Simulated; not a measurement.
# Screening in LiMgN (Pnma), part 2 of 2

Aim: the electronic dielectric constant of LiMgN (Pnma) by perturbation theory, a sum over states and the RPA step of G0W0.

Linear response on LDA, plane waves, PAW. Known limits of the many-body steps: not at the basis limit; coarse k mesh.

So far. Step 2 (Response to a homogeneous field): One over ε∞ averages 0.20, somewhat under the quarter of exact exchange in PBE0. Step 3 (Independent-particle spectrum): The sum gives ε∞ = 5.50, 5.21 and 5.29 without local fields.

### Step 3. Independent-particle spectrum (continued)

Level of this step: independent-particle optics on LDA, plane waves, PAW.

The loss function has structure finer than the step of the table below, so its rows give means over 1 eV, whole bins alone (the curve runs from 0 to 25 eV). Peaks (eV: height): xx 16.5: 2.90, 24.1: 1.36; yy 16.7: 2.70, 22.8: 1.09; zz 16.6: 2.79.

Independent particles, no local fields, Gaussian width 0.2 eV. The loss function by photon energy; means over each step:

| photon energy (eV) | xx | yy | zz |
| --- | --- | --- | --- |
| 1 | 0 | 0 | 0 |
| 2 | 0.00104 | 0.00177 | 0.00102 |
| 3 | 0.0233 | 0.0225 | 0.0223 |
| 4 | 0.0487 | 0.0442 | 0.0457 |
| 5 | 0.0987 | 0.106 | 0.101 |
| 6 | 0.169 | 0.169 | 0.170 |
| 7 | 0.243 | 0.228 | 0.237 |
| 8 | 0.233 | 0.179 | 0.222 |
| 9 | 0.227 | 0.188 | 0.186 |
| 10 | 0.258 | 0.205 | 0.205 |
| 11 | 0.264 | 0.236 | 0.245 |
| 12 | 0.353 | 0.354 | 0.351 |
| 13 | 0.507 | 0.501 | 0.538 |
| 14 | 0.973 | 0.803 | 0.903 |
| 15 | 1.62 | 1.50 | 1.50 |
| 16 | 2.30 | 2.26 | 2.15 |
| 17 | 2.54 | 2.54 | 2.62 |
| 18 | 1.35 | 1.82 | 1.50 |
| 19 | 0.851 | 0.869 | 0.984 |
| 20 | 0.943 | 0.898 | 1.03 |
| 21 | 0.765 | 0.849 | 0.874 |
| 22 | 0.717 | 0.879 | 0.775 |
| 23 | 0.969 | 1.06 | 0.947 |
| 24 | 1.28 | 0.924 | 0.994 |

### Step 4. RPA screening from the G0W0 run

Now the one-shot GW correction: screening in the RPA, then the self-energy of the levels asked for.

This step: G0W0 on LDA, plane waves, PAW.

input.yaml

```yaml
crystal:
  lattice:
    - [7.1586, 0.0, 0.0]
    - [0.0, 3.50691, 0.0]
    - [0.0, 0.0, 5.01424]
  atoms:
    - { symbol: Li, position: [0.0948, 0.25, 0.5281] }
    - { symbol: Li, position: [0.4052, 0.75, 0.0281] }
    - { symbol: Li, position: [0.5948, 0.25, 0.9719] }
    - { symbol: Li, position: [0.9052, 0.75, 0.4719] }
    - { symbol: Mg, position: [0.1442, 0.25, 0.0203] }
    - { symbol: Mg, position: [0.3558, 0.75, 0.5203] }
    - { symbol: Mg, position: [0.6442, 0.25, 0.4797] }
    - { symbol: Mg, position: [0.8558, 0.75, 0.9797] }
    - { symbol: "N", position: [0.3792, 0.25, 0.269] }
    - { symbol: "N", position: [0.1208, 0.75, 0.769] }
    - { symbol: "N", position: [0.8792, 0.25, 0.231] }
    - { symbol: "N", position: [0.6208, 0.75, 0.731] }
kpoints:
  mp_grid: { grid: [2, 4, 4] }
hamiltonian:
  xc: lda
scf:
  occupations: { method: fixed }
gw:
  n_empty_bands: 690
  ecut_chi: 180.0
  qp_bands: [v4, c4]
  qp_kpoints: band_edges
  screening: { model: contour_deformation }
```

Command:

```sh
dft run input.yaml --threads 3 --pin off --max-ram 92160MiB --backend cuda --events-out ev --progress --plain --runs-dir out --devices 1 --max-vram 13GiB
```

Numbers of over 12 decimals in the logs are rounded to 6 here.

Output:

```text
GPUs: using 1 of 1 available (devices: 1).
[...]
GPU FFT provider: cuFFT
GPU libraries: cuBLAS 13.8.2, cuFFT 12.4.0, cuSOLVER 12.3.4
Crystal: 12 atoms, lattice volume = 125.880 Å³
Basis set: ecut = 420 eV, 2469 PW (Γ)
Bands: 48, of which v1, the nominal top of the filled ones, is band 36 counted from 1 (35 counted from 0)
Symmetry: 8 space group operations
[...]
k-points: 18 of 32
[...]
0    40     11.3609    -6.6450    -4.5515   -11.8551  0.7554    12.0295    12.0194  root
[...]
15    37      9.4946    -6.0841    -3.9445   -10.5963  0.7851    10.0672    10.0623  root
    15    38      9.4946    -6.0841    -3.9445   -10.5963  0.7851    10.0672    10.0623  root
    15    39      9.4946    -6.0841    -3.9445   -10.5963  0.7851    10.0672    10.0623  root
    15    40      9.4946    -6.0841    -3.9445   -10.5963  0.7851    10.0672    10.0623  root
[key lines of the parts left out:]
SCF converged after 7 iterations
Free energy (F): -9917.724787 eV
Fermi energy:    5.729095 eV
```

Elapsed: 75 s, on 1 × NVIDIA H100 80GB HBM3 (shared by 6 runs) with 3 threads of AMD EPYC 7R13 (Zen 3), shared host; peak memory 2.9 GiB.

Numbers from this step:

```
bands summed                                 : 726
RPA ε∞ on this mesh (eigenvalues)            : 4.832, 5.037, 5.364
plane waves in the screening matrix          : 699
G0W0 gap on the mesh                         : 3.547 eV
k of the valence top                         : 0, 0, 0
k of the conduction bottom                   : 0, 0, 0
starting gap on the mesh                     : 2.341 eV
least direct G0W0 gap on the computed points : 3.547 eV
```

The gap on the mesh goes from 2.34 eV to 3.55 eV, a correction of +1.21 eV. Between the two edge states, bare exchange in place of the xc potential would open the gap by 7.81 eV, and correlation takes back 6.60 eV.

Mean over the mesh in bins of 0.25 1/Å. Static inverse dielectric function, diagonal against length of q+G:

length of q+G (Å⁻¹), static inverse dielectric function, diagonal and a bar from the least value:
```
     0.31      0.230 
     0.51      0.270 ##
     0.70      0.303 ###
     1.27      0.447 #########
     1.51      0.510 ###########
     1.78      0.579 ##############
     2.01      0.639 ################
     2.51      0.743 ####################
     2.76      0.783 ######################
     3.00      0.813 #######################
     3.25      0.840 ########################
     3.76      0.883 ##########################
     4.00      0.900 ###########################
     4.24      0.915 ###########################
     4.50      0.928 ############################
     5.00      0.949 #############################
     5.25      0.957 #############################
     5.49      0.963 #############################
     5.75      0.970 #############################
     6.25      0.979 ##############################
     6.50      0.983 ##############################
     6.74      0.986 ##############################
```

### Step 5. The values together

Times are wall times on 1 × NVIDIA H100 80GB HBM3 (shared by 6 runs) with 3 threads of AMD EPYC 7R13 (Zen 3), shared host, good to a factor of about two.

| method | mesh | ε∞, low | middle | high | mean | time |
| --- | --- | --- | --- | --- | --- | --- |
| perturbation theory (local fields and xc kernel) | 4×6×4 (response on 480 points) | 4.94 | 4.98 | 5.19 | 5.04 | 38 s |
| sum over states (no local fields) | 4×6×6 | 5.21 | 5.29 | 5.50 | 5.33 | 44 s |
| RPA with local fields, on the GW mesh | 2×4×4 | 4.83 | 5.04 | 5.36 | 5.08 | 75 s |

### Step 6. Outcome

| Item | Value |
| --- | --- |
| perturbation theory (local fields and xc kernel) | 4.94, 4.98, 5.19 |
| sum over states (no local fields) | 5.21, 5.29, 5.50 |
| RPA with local fields, on the GW mesh | 4.83, 5.04, 5.36 |

Mean Born effective charge: Li1 0.83, Mg5 1.69, N9 -2.52 e. The ε₂ (xx) has its highest peak at 4.8 eV. Distinct peaks of the loss function (xx) stand at 16.5 and 24.1 eV; the one at 16.5 eV is strongest. The sum without local fields gives 5.33 in the mean against 5.04 by perturbation theory; local fields lower ε∞ and the xc kernel gives part of it back, though the sum also carries the error of its own mesh. The RPA values on the 2×4×4 mesh average 1.01 times those of perturbation theory (means 5.08 and 5.04). Without the xc kernel RPA should lie a little lower; here the means agree. LDA usually puts the gap too low, which tends to raise ε∞. Ions are clamped, so the lattice part of the static constant is not in these numbers.

[Paths, hosts, dates, memory and timing lines, banners, echoed tables and standing remarks are left out of the program output.]

[Logs are printed without paths, hosts, clocks, repeated set-up lines and the standing remarks that a program may print on its own settings, such as how far it seeks lower states.]

[Runs of the session that timed out or met a known fault of the program may be left out.]

[Cells called generated may have been cut or substituted from an entry of the Crystallography Open Database or the Materials Project.]

[Hosts, paths, dates, database ids (printed as entryN), source tags and the programs' standing remarks are cut or masked in the printed files.]
